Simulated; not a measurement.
## K2MoO4 (C2/m): H_i (bond centre, by O), q = −1

How does the lattice of K2MoO4 (C2/m) respond to H_i (bond centre, by O) at charge −1, and which states lie at the filling edge? The model is a cell of 56 host atoms with 1 H put in.

Main program and level: unnamed code; plane-wave PAW DFT, PBEsol; relaxation and single points of a defect supercell at fixed charge in a uniform background.

### 1. The structure

The cell holds 57 atoms: 16 K, 8 Mo, 32 O and 1 H. Cell: a = 9.638 Å, b = 11.282 Å, c = 13.703 Å, α = 44.1°, β = 91.4°, γ = 81.4°. It derives from K2MoO4 (space group C2/m). Nearest the centre at fractional (0.436, 0.715, 0.445): H57 at 0.00 Å, Mo23 at 0.88 Å, O29 at 0.89 Å, O55 at 2.21 Å, O36 at 2.23 Å, O43 at 2.23 Å, K14 at 3.08 Å, K9 at 3.09 Å. The cell carries charge −1.

The host's dielectric constants go in as inputs: (2.71, 2.75, 2.72) for the electrons alone, principal values (5.40, 6.49, 13.84) with the ions, from a response run on this crystal (DFPT, PBEsol) at that run's own cell.

The cell's shortest repeat is 9.6 Å.

The run is spin-polarised, with the moment locked to 2 μB.

### 2. Geometry, PBEsol

Each atom starts 0.05 Å or so off its site in a random direction. Forces are taken at one point at (¼, ¼, ¼). The cell holds 1 electron more than the neutral one, with a uniform background that keeps it neutral on the whole. The moment is locked at 2 μB to get this spin state; other moments, where tried, are runs of their own.

qm1_M2.relax/input.yaml

```yaml
crystal:
  lattice:
    - [-3.24276049, 6.0559037, 6.76040207]
    - [9.04886798, 0.0, 6.73828767]
    - [12.29162847, 6.0559037, -0.0221144]
  atoms:
    - { symbol: K, position: [0.13761593, 0.62723073, 0.36238407] }
    - { symbol: K, position: [0.13761593, 0.62723073, 0.86238407] }
    - { symbol: K, position: [0.63761593, 0.12723073, 0.36238407] }
    - { symbol: K, position: [0.63761593, 0.12723073, 0.86238407] }
    - { symbol: K, position: [0.36238407, 0.87276927, 0.13761593] }
    - { symbol: K, position: [0.36238407, 0.87276927, 0.63761593] }
    - { symbol: K, position: [0.86238407, 0.37276927, 0.13761593] }
    - { symbol: K, position: [0.86238407, 0.37276927, 0.63761593] }
    - { symbol: K, position: [0.20372179, 0.04731594, 0.29627821] }
    - { symbol: K, position: [0.20372179, 0.04731594, 0.79627821] }
    - { symbol: K, position: [0.70372179, 0.54731594, 0.29627821] }
    - { symbol: K, position: [0.70372179, 0.54731594, 0.79627821] }
    - { symbol: K, position: [0.29627821, 0.45268406, 0.20372179] }
    - { symbol: K, position: [0.29627821, 0.45268406, 0.70372179] }
    - { symbol: K, position: [0.79627821, 0.95268406, 0.20372179] }
    - { symbol: K, position: [0.79627821, 0.95268406, 0.70372179] }
    - { symbol: Mo, position: [0.47504714, 0.29941831, 0.02495286] }
    - { symbol: Mo, position: [0.47504714, 0.29941831, 0.52495286] }
    - { symbol: Mo, position: [0.97504714, 0.79941831, 0.02495286] }
    - { symbol: Mo, position: [0.97504714, 0.79941831, 0.52495286] }
    - { symbol: Mo, position: [0.02495286, 0.20058169, 0.47504714] }
    - { symbol: Mo, position: [0.02495286, 0.20058169, 0.97504714] }
    - { symbol: Mo, position: [0.52495286, 0.70058169, 0.47504714] }
    - { symbol: Mo, position: [0.52495286, 0.70058169, 0.97504714] }
    - { symbol: O, position: [0.41436176, 0.51096924, 0.34694589] }
    - { symbol: O, position: [0.41436176, 0.51096924, 0.84694589] }
    - { symbol: O, position: [0.91436176, 0.01096924, 0.34694589] }
    - { symbol: O, position: [0.91436176, 0.01096924, 0.84694589] }
    - { symbol: O, position: [0.34694589, 0.72772311, 0.41436176] }
    - { symbol: O, position: [0.34694589, 0.72772311, 0.91436176] }
    - { symbol: O, position: [0.84694589, 0.22772311, 0.41436176] }
    - { symbol: O, position: [0.84694589, 0.22772311, 0.91436176] }
    - { symbol: O, position: [0.08563824, 0.98903076, 0.15305411] }
    - { symbol: O, position: [0.08563824, 0.98903076, 0.65305411] }
    - { symbol: O, position: [0.58563824, 0.48903076, 0.15305411] }
    - { symbol: O, position: [0.58563824, 0.48903076, 0.65305411] }
    - { symbol: O, position: [0.15305411, 0.77227689, 0.08563824] }
    - { symbol: O, position: [0.15305411, 0.77227689, 0.58563824] }
    - { symbol: O, position: [0.65305411, 0.27227689, 0.08563824] }
    - { symbol: O, position: [0.65305411, 0.27227689, 0.58563824] }
    - { symbol: O, position: [0.13656592, 0.22467252, 0.36343408] }
    - { symbol: O, position: [0.13656592, 0.22467252, 0.86343408] }
    - { symbol: O, position: [0.63656592, 0.72467252, 0.36343408] }
    - { symbol: O, position: [0.63656592, 0.72467252, 0.86343408] }
    - { symbol: O, position: [0.36343408, 0.27532748, 0.13656592] }
    - { symbol: O, position: [0.36343408, 0.27532748, 0.63656592] }
    - { symbol: O, position: [0.86343408, 0.77532748, 0.13656592] }
    - { symbol: O, position: [0.86343408, 0.77532748, 0.63656592] }
    - { symbol: O, position: [0.47534799, 0.14239928, 0.02465201] }
    - { symbol: O, position: [0.47534799, 0.14239928, 0.52465201] }
    - { symbol: O, position: [0.97534799, 0.64239928, 0.02465201] }
    - { symbol: O, position: [0.97534799, 0.64239928, 0.52465201] }
    - { symbol: O, position: [0.02465201, 0.35760072, 0.47534799] }
    - { symbol: O, position: [0.02465201, 0.35760072, 0.97534799] }
    - { symbol: O, position: [0.52465201, 0.85760072, 0.47534799] }
    - { symbol: O, position: [0.52465201, 0.85760072, 0.97534799] }
    - { symbol: H, position: [0.436133, 0.714567, 0.4445] }
  host:
    repeats: [1, 1, 1]
    atoms:
      - { symbol: K, position: [0.13761593, 0.62723073, 0.36238407] }
      - { symbol: K, position: [0.13761593, 0.62723073, 0.86238407] }
      # ... 54 more atoms of the perfect host
total_charge: -1
basis:
  ecutwfc: 420
  xc_grid: 2
hamiltonian:
  xc: pbesol
kpoints:
  mp_grid: { grid: [1, 1, 1], shift: [0.25, 0.25, 0.25] }
magnetization:
  spin_polarized: true
  initial_magnetization: 2
  spin_locking: { lock_magnetization: hard }
scf:
  occupations: { method: fixed }
  max_iter: 60
output:
  forces: true
  charged_corrections:
    epsilon: [2.71, 2.75, 2.72]
    static_epsilon: [[6.43, 0.0, -0.24], [0.0, 13.84, 0.0], [-0.24, 0.0, 5.46]]
    defect_position: [0.436133, 0.714567, 0.4445]
relax:
  f_tol: 0.02
  max_steps: 80
  random_displacement: { amplitude: 0.05, seed: 5693 }
checkpoint:
  write: "../qm1_M2.relax.run"
  compress: false
  write_wavefunctions: true
  write_every: 100000
```

Command:

```bash
> dft run input.yaml --threads 4 --pin off --max-ram 7536MiB --backend cpu --events-out ev --progress --plain --runs-dir out
```

Numbers of over 12 decimals in the logs are rounded to 6 here.

Output:

```text
[... repeated set-up lines and file paths are left out, and long positions are rounded to six places ...]
Engine: dft, aarch64-unknown-linux-gnu
Pseudopotentials: kind: paw
Pseudopotential: K, paw, valence charge 9, recommended cutoff 420 eV (normal), K.paw
Pseudopotential: Mo, paw, valence charge 14, recommended cutoff 420 eV (normal), Mo.paw
Pseudopotential: O, paw, valence charge 6, recommended cutoff 420 eV (normal), O.paw
Pseudopotential: H, paw, valence charge 1, recommended cutoff 420 eV (normal), H.paw
Functional definition: PBEsol
  exchange = pbesol_x
  correlation = pbesol_c
Crystal: 57 atoms, lattice volume = 1005.578 Å³
Basis set: ecut = 420 eV, 19613 PW (Γ), exchange–correlation on 144×160×192 points (8 copies of the dense FFT grid, shifted against one another)
Bands: 283, of which v1, the nominal top of the filled ones, is band 225 counted from 1 (224 counted from 0)
Symmetry: 1 space group operations
k-points: 1
Non-local potential: K, projectors of the file, l = 0: 3, l = 1: 2, l = 2: 2
Non-local potential: Mo, projectors of the file, l = 0: 3, l = 1: 2, l = 2: 2, l = 3: 1
Non-local potential: O, projectors of the file, l = 0: 2, l = 1: 2, l = 2: 1
Non-local potential: H, projectors of the file, l = 0: 2, l = 1: 1
PAW form: soft (Blöchl's): semilocal exchange-correlation on the pseudo side does not see the compensation charge
PAW frozen core: K, regenerated for the run's functional, and the local potential with it (the file was generated under x = pbe(κ = 0.804, μ = 0.219515), c = pbe(β = 0.066725))
PAW frozen core: Mo, regenerated for the run's functional, and the local potential with it (the file was generated under x = pbe(κ = 0.804, μ = 0.219515), c = pbe(β = 0.066725))
PAW frozen core: O, regenerated for the run's functional, and the local potential with it (the file was generated under x = pbe(κ = 0.804, μ = 0.219515), c = pbe(β = 0.066725))
PAW one-centre angular grid: K, 110 points (default); XC on 64 Gauss nodes
PAW one-centre angular grid: Mo, 590 points (default); XC on 64 Gauss nodes
PAW one-centre angular grid: O, 110 points (default); XC on 64 Gauss nodes
PAW one-centre angular grid: H, 110 points (default); XC on 64 Gauss nodes
Initial density: superposition of atomic densities (chi_scale 0.1, normalization cell, long waves kept (reshape's long-wave potential 0.08 eV rms))
Starting moments: Σ|m| = 2 μB on 57 of 57 sites
Initial wavefunctions: pseudopotential atomic-orbital guess
Functional: x = pbesol(κ = 0.804, μ = 0.123457), c = pbesol(β = 0.046)
SCF iter   1: F=—  HF=-81467.437858 eV  |F-HF|=—  |Δ(HF+E_count)|=         —  Δρ=5.01e-2 (↑4.96e-2 ↓5.01e-2)  dr2=2.29e2  dr2_m=3.11e-2  M=2.000 μB ∫|m|=2.004 μB  β_m=0.30  ethr=3.10e-3  ⟨swp⟩=6.0  Hψ=1934  notcnv=0  defer=108
preconditioner: auto → Resta (q_TF=auto, 2.386 Å⁻¹)  ε∞=3.4  [insulator: Δε(μ)=0.250 eV  Ē_g=14.260 eV  n_scr=232 (ndim 8)  ℏωp=22.0 eV  f_vac=0.002  ε∞_Penn≈3.4]
spin=Collinear: Resta preconditioning applied to the charge; magnetization (m = ρ↑ − ρ↓) channel mixes plain (no charge-response kernel on spin).
SCF iter   2: F=—  HF=-81421.860033 eV  |F-HF|=—  |Δ(HF+E_count)|=    4.56e1  Δρ=2.92e-2 (↑2.92e-2 ↓2.57e-2)  dr2=5.12e1  dr2_m=7.81e-1  M=2.000 μB ∫|m|=2.092 μB  β_m=0.38  ethr=3.10e-3  ⟨swp⟩=4.0  Hψ=1077  notcnv=0  defer=111
SCF iter   3: F=—  HF=-81411.812350 eV  |F-HF|=—  |Δ(HF+E_count)|=    1.00e1  Δρ=2.21e-2 (↑2.21e-2 ↓1.28e-2)  dr2=2.38e1  dr2_m=5.92e-1  M=2.000 μB ∫|m|=2.107 μB  β_m=0.37  ethr=3.10e-3  ⟨swp⟩=4.0  Hψ=1080  notcnv=0  defer=108
SCF iter   4: F=—  HF=-81408.717402 eV  |F-HF|=—  |Δ(HF+E_count)|=    3.09e0  Δρ=1.41e-2 (↑1.41e-2 ↓7.98e-3)  dr2=6.46e0  dr2_m=3.14e-1  M=2.000 μB ∫|m|=2.080 μB  β_m=0.43  ethr=3.10e-3  ⟨swp⟩=3.0  Hψ=1116  notcnv=0  defer=111
SCF iter   5: F=—  HF=-81408.257527 eV  |F-HF|=—  |Δ(HF+E_count)|=   4.60e-1  Δρ=1.20e-2 (↑1.20e-2 ↓5.22e-3)  dr2=5.14e0  dr2_m=2.70e-1  M=2.000 μB ∫|m|=2.103 μB  β_m=0.41  ethr=1.44e-3  ⟨swp⟩=3.0  Hψ=1326  notcnv=0  defer=109
SCF iter   6: F=—  HF=-81407.805230 eV  |F-HF|=—  |Δ(HF+E_count)|=   4.52e-1  Δρ=1.29e-2 (↑1.29e-2 ↓2.97e-3)  dr2=5.72e0  dr2_m=3.43e-1  M=2.000 μB ∫|m|=2.136 μB  β_m=0.52  ethr=1.14e-3  ⟨swp⟩=3.0  Hψ=1263  notcnv=0  defer=110
SCF iter   7: F=—  HF=-81407.985712 eV  |F-HF|=—  |Δ(HF+E_count)|=   1.80e-1  Δρ=1.28e-2 (↑1.28e-2 ↓3.06e-3)  dr2=4.58e0  dr2_m=3.23e-1  M=2.000 μB ∫|m|=2.170 μB  β_m=0.40  ethr=1.14e-3  ⟨swp⟩=4.5  Hψ=984  notcnv=0  defer=110
SCF iter   8: F=—  HF=-81408.111604 eV  |F-HF|=—  |Δ(HF+E_count)|=   1.26e-1  Δρ=1.23e-2 (↑1.23e-2 ↓1.80e-3)  dr2=4.40e0  dr2_m=3.26e-1  M=2.000 μB ∫|m|=2.208 μB  β_m=0.36  ethr=1.02e-3  ⟨swp⟩=3.0  Hψ=694  notcnv=0  defer=115
SCF iter   9: F=—  HF=-81407.946568 eV  |F-HF|=—  |Δ(HF+E_count)|=   1.65e-1  Δρ=1.08e-2 (↑1.08e-2 ↓1.04e-3)  dr2=3.71e0  dr2_m=2.60e-1  M=2.000 μB ∫|m|=2.194 μB  β_m=0.68  ethr=9.78e-4  ⟨swp⟩=2.5  Hψ=632  notcnv=0  defer=110
SCF iter  10: F=—  HF=-81407.835307 eV  |F-HF|=—  |Δ(HF+E_count)|=   1.11e-1  Δρ=1.15e-2 (↑1.15e-2 ↓1.26e-3)  dr2=3.28e0  dr2_m=3.01e-1  M=2.000 μB ∫|m|=2.163 μB  β_m=0.56  ethr=8.24e-4  ⟨swp⟩=4.0  Hψ=872  notcnv=0  defer=107
SCF iter  11: F=—  HF=-81407.759195 eV  |F-HF|=—  |Δ(HF+E_count)|=   7.61e-2  Δρ=7.50e-3 (↑7.50e-3 ↓7.95e-4)  dr2=1.08e0  dr2_m=1.25e-1  M=2.000 μB ∫|m|=2.127 μB  β_m=0.45  ethr=7.28e-4  ⟨swp⟩=1.5  Hψ=543  notcnv=0  defer=108
SCF iter  12: F=—  HF=-81407.704442 eV  |F-HF|=—  |Δ(HF+E_count)|=   5.48e-2  Δρ=6.03e-3 (↑6.03e-3 ↓5.24e-4)  dr2=6.01e-1  dr2_m=8.33e-2  M=2.000 μB ∫|m|=2.112 μB  β_m=0.70  ethr=2.41e-4  ⟨swp⟩=5.5  Hψ=494  notcnv=0  defer=112
SCF iter  13: F=—  HF=-81407.714704 eV  |F-HF|=—  |Δ(HF+E_count)|=   1.03e-2  Δρ=6.71e-3 (↑6.71e-3 ↓9.37e-4)  dr2=1.13e0  dr2_m=9.93e-2  M=2.000 μB ∫|m|=2.125 μB  β_m=0.40  ethr=1.34e-4  ⟨swp⟩=3.5  Hψ=655  notcnv=0  defer=114
SCF iter  14: F=—  HF=-81407.741725 eV  |F-HF|=—  |Δ(HF+E_count)|=   2.70e-2  Δρ=7.79e-3 (↑7.79e-3 ↓6.39e-4)  dr2=1.70e0  dr2_m=1.36e-1  M=2.000 μB ∫|m|=2.136 μB  β_m=0.40  ethr=1.34e-4  ⟨swp⟩=6.5  Hψ=1133  notcnv=0  defer=111
SCF iter  15: F=—  HF=-81407.722561 eV  |F-HF|=—  |Δ(HF+E_count)|=   1.92e-2  Δρ=6.69e-3 (↑6.69e-3 ↓2.88e-4)  dr2=1.05e0  dr2_m=1.02e-1  M=2.000 μB ∫|m|=2.118 μB  β_m=0.70  ethr=1.34e-4  ⟨swp⟩=4.5  Hψ=485  notcnv=0  defer=112
SCF iter  16: F=—  HF=-81407.695802 eV  |F-HF|=—  |Δ(HF+E_count)|=   2.68e-2  Δρ=2.82e-3 (↑2.82e-3 ↓3.79e-4)  dr2=1.54e-1  dr2_m=1.90e-2  M=2.000 μB ∫|m|=2.094 μB  β_m=0.85  ethr=1.34e-4  ⟨swp⟩=4.0  Hψ=555  notcnv=0  defer=112
[...]
relax step  22: F+E_penalty+E_count = -81427.48046349 eV  Δ(F+E_penalty+E_count) = -6.168e-2 eV  max|allowed force component| = 4.016e-1 eV/Å  Δτ_max = 0.0731 Å  (12 SCF iters, dr2 threshold 1.00e-4 eV, accepted)
relax step  23: F+E_penalty+E_count = -81427.52116648 eV  Δ(F+E_penalty+E_count) = -4.070e-2 eV  max|allowed force component| = 6.260e-1 eV/Å  Δτ_max = 0.1094 Å  (12 SCF iters, dr2 threshold 7.86e-5 eV, accepted)
relax step  24: F+E_penalty+E_count = -81427.55234989 eV  Δ(F+E_penalty+E_count) = -3.118e-2 eV  max|allowed force component| = 3.894e-1 eV/Å  Δτ_max = 0.0507 Å  (11 SCF iters, dr2 threshold 1.00e-4 eV, accepted)
relax step  25: F+E_penalty+E_count = -81427.56566916 eV  Δ(F+E_penalty+E_count) = -1.332e-2 eV  max|allowed force component| = 1.239e-1 eV/Å  Δτ_max = 0.0480 Å  (10 SCF iters, dr2 threshold 5.87e-5 eV, accepted)
relax step  26: F+E_penalty+E_count = -81427.56971989 eV  Δ(F+E_penalty+E_count) = -4.051e-3 eV  max|allowed force component| = 5.369e-2 eV/Å  Δτ_max = 0.0223 Å  (12 SCF iters, dr2 threshold 1.55e-6 eV, accepted)
relax step  27: F+E_penalty+E_count = -81427.57169726 eV  Δ(F+E_penalty+E_count) = -1.977e-3 eV  max|allowed force component| = 5.400e-2 eV/Å  Δτ_max = 0.0305 Å  (14 SCF iters, accepted)
relax step  28: F+E_penalty+E_count = -81427.57290190 eV  Δ(F+E_penalty+E_count) = -1.205e-3 eV  max|allowed force component| = 4.434e-2 eV/Å  Δτ_max = 0.0333 Å  (11 SCF iters, dr2 threshold 5.48e-7 eV, accepted)
relax step  29: F+E_penalty+E_count = -81427.57380715 eV  Δ(F+E_penalty+E_count) = -9.053e-4 eV  max|allowed force component| = 3.331e-2 eV/Å  Δτ_max = 0.0365 Å  (11 SCF iters, dr2 threshold 1.33e-6 eV, accepted)
relax step  30: F+E_penalty+E_count = -81427.57437723 eV  Δ(F+E_penalty+E_count) = -5.701e-4 eV  max|allowed force component| = 2.926e-2 eV/Å  Δτ_max = 0.0249 Å  (11 SCF iters, dr2 threshold 6.26e-7 eV, accepted)
relax step  31: F+E_penalty+E_count = -81427.57478768 eV  Δ(F+E_penalty+E_count) = -4.104e-4 eV  max|allowed force component| = 1.963e-2 eV/Å  Δτ_max = 0.0091 Å  (11 SCF iters, dr2 threshold 4.83e-7 eV, accepted)
iter 1 solved again at ethr=5.13e-12 eV; its pass at ethr=3.10e-3 eV (dr2=2.31e-8 eV) is discarded
SCF iter   1: F=—  HF=-81427.574788 eV  |F-HF|=—  |Δ(HF+E_count)|=         —  Δρ=7.47e-7 (↑7.47e-7 ↓6.19e-7)  dr2=2.30e-8  dr2_m=5.20e-10  M=2.000 μB ∫|m|=2.090 μB  β_m=0.30  ethr=5.13e-12  ⟨swp⟩=1.0  Hψ=1376  notcnv=0  defer=85
SCF iter   2: F=-81427.574788 eV  HF=-81427.574788 eV  |F-HF|=7.57e-9  |Δ(HF+E_count)|=   5.40e-9  Δρ=5.73e-7 (↑5.73e-7 ↓3.91e-7)  dr2=1.30e-8  dr2_m=4.24e-10  M=2.000 μB ∫|m|=2.090 μB  ethr=5.10e-12  ⟨swp⟩=2.0  Hψ=1012  notcnv=0
SCF 32 converged in 2 iterations: F = -81427.574788 eV  dr2 = 1.30e-8
relax step  32: F+E_penalty+E_count = -81427.57478769 eV  Δ(F+E_penalty+E_count) = -5.661e-9 eV  max|allowed force component| = 1.962e-2 eV/Å  Δτ_max = 0.0000 Å  (2 SCF iters, accepted)
NSCF: frozen V_eff on 1 k-points
the band table was solved once a step of the walk had ended and its energy, with any forces and stress, was formed, with the checks that follow a solve (2331 applications of the Hamiltonian). They found nothing against the state; [...]
SCF converged after 2 iterations
Magnetization: 2.0000 μB (226.0000 up, 224.0000 down)
Absolute magnetization: 2.1000 μB (∫|ρ↑−ρ↓|, with the PAW one-centre terms)
Spin contamination: 0.0036 ħ² per cell (⟨S²⟩ above its minimum at these occupations)
Per-site moments (μB) at R_I (Å): [(0.000996341, 1.059035), (0.0008353, 1.102434), (0.00129178, 1.071021), [... 54 left out ...]
Free energy (F): -81427.574788 eV
Harris-Foulkes:  -81427.574788 eV  (|F-HF|=7.57e-9)
Internal energy: -81427.574788 eV  (E = F + TS)
E sigma→0 (E₀):  -81427.574788 eV
Fermi energy:    7.874267 (↑ 7.874267, ↓ 3.707211) eV
--- Per-component energies (eV) ---
  E_band       = -4202.326458
  E_kinetic    = 13173.486360
  E_local      = -36163.138892  (includes V_loc(G=0)·N_el)
  E_nonlocal   = 2911.453057
  E_hartree    = 13037.646281
  E_xc         = -5929.150383
  E_vxc        = -7439.437281  (∫ρ·V_xc dr)
  E_paw        = -42202.765674  (= ΣΔE_a)
  E_vpaw       = -2760.060174  (= ΣTr[D̂ρ^β])
  E_aug_tail   = 0.077420  (compensation charges beyond the density's cutoff)
  E_ewald      = -26259.712726
  E_core_change = 4.529770  (= ΣΔE_core)
  E_smearing   = -0.000000  (= −TS)
  E_closure    = 0.000000  (closes the sum)
  E_deformation_potential = -13.101822  (in the stress; not in F)
  Σ components = -81427.574788   (vs F -81427.574788, Δ=0.00e0)
--- Forces (eV/Å), atoms counted from 1 ---
  atom   1  K      0.00202172     0.00196575     0.00021525
  atom   2  K     -0.00015052    -0.00084055    -0.00065816
  [... 2 atoms left out ...]
  atom   5  K     -0.00397362    -0.00349123    -0.00078448
  [... 3 atoms left out ...]
  atom   9  K      0.00144854     0.00146774    -0.00079315
  [... 4 atoms left out ...]
  atom  14  K     -0.00144896    -0.00406391     0.00331065
  [... 8 atoms left out ...]
  atom  23  Mo     0.01961908     0.00511985    -0.00744864
  [... 1 atom left out ...]
  atom  25  O     -0.00211143     0.00225031     0.00242705
  [... 3 atoms left out ...]
  atom  29  O     -0.01503216     0.01302884     0.00361808
  [... 6 atoms left out ...]
  atom  36  O      0.00449484    -0.01053873     0.00391196
  [... 6 atoms left out ...]
  atom  43  O     -0.00746264     0.00190548     0.00656391
  [... 11 atoms left out ...]
  atom  55  O     -0.01315470     0.00089927    -0.00231819
  [... 1 atom left out ...]
  atom  57  H      0.01378328    -0.00840968    -0.00140193
  max |Σ_I F_I| component: 1.23e-5 eV/Å
--- Charged-cell corrections in eV (Makov–Payne, q = -1.000 e, ε = [[6.430, 0.000, -0.240], [0.000, 13.840, 0.000], [-0.240, 0.000, 5.460]]) ---
  F (periodic)     = -81427.574788  (uncorrected; the corrections below are reported, never added to it)
  E_corr1          = +0.250368  (monopole, q²α_M/2ε̄L, of the cell on which ε is isotropic)
  F Makov-Payne    = -81427.324420  (F + E_corr1; no measured alignment; for a localised charge, not one spread in a band: unchecked)
  no potential alignment in this run, which stands beside a crystal: run the host's input off dft write-host-input, and read the two finished runs by dft place-levels (neither reads a slab, a wire or a sheet, whose cell leaves a vacuum)
--- Band table (eV) ---
  k-point 0 ↑: bands = ["-56.5547", "-56.5540", "-56.5469", "-56.5337", [... 275 left out ...] "12.0428", "12.0893", "12.1140", "12.1764"]
  k-point 0 ↓: bands = ["-56.5139", "-56.5108", "-56.4957", "-56.4892", [... 275 left out ...] "12.0719", "12.1094", "12.1326", "12.2104"]
--- Relaxed structure (32 steps of the walk, 30 accepted, 0 SCFs on fresh bases) ---
  F+E_penalty+E_count = -81427.57478769 eV   max|allowed force component| = 1.962e-2 eV/Å
  atoms:
    - { symbol: K, position: [0.112292, 0.639921, 0.351880] }
    - { symbol: K, position: [0.138415, 0.629847, 0.861642] }
    [... 2 atoms left out ...]
    - { symbol: K, position: [0.363975, 0.889913, 0.127434] }
    [... 3 atoms left out ...]
    - { symbol: K, position: [0.208502, 0.041183, 0.300283] }
    [... 4 atoms left out ...]
    - { symbol: K, position: [0.307463, 0.447970, 0.707917] }
    [... 8 atoms left out ...]
    - { symbol: Mo, position: [0.534795, 0.705708, 0.478178] }
    [... 1 atom left out ...]
    - { symbol: O, position: [0.400647, 0.512088, 0.362443] }
    [... 3 atoms left out ...]
    - { symbol: O, position: [0.352642, 0.689654, 0.422071] }
    [... 6 atoms left out ...]
    - { symbol: O, position: [0.587280, 0.487175, 0.657595] }
    [... 6 atoms left out ...]
    - { symbol: O, position: [0.613789, 0.757277, 0.336551] }
    [... 11 atoms left out ...]
    - { symbol: O, position: [0.545521, 0.854081, 0.488615] }
    [... 1 atom left out ...]
    - { symbol: H, position: [0.378170, 0.617690, 0.403462] }
```

Wall time 18 min (4 threads of Arm Neoverse V1, shared host); peak memory 3.3 GiB.

(Part 1 of 2 ends here.)

[Logs are printed without paths, hosts, clocks, repeated set-up lines and the standing remarks that a program may print on its own settings, such as how far it seeks lower states.]

[Hosts, paths, dates, database ids (printed as entryN), source tags and the programs' standing remarks are cut or masked in the printed files.]

[A defect's name tells the site on which it was built; relaxed atoms can leave that site.]

[For some hosts the program warned that the k-mesh of the response run may be too coarse for force constants and the static dielectric constant; such warnings are not shown here.]
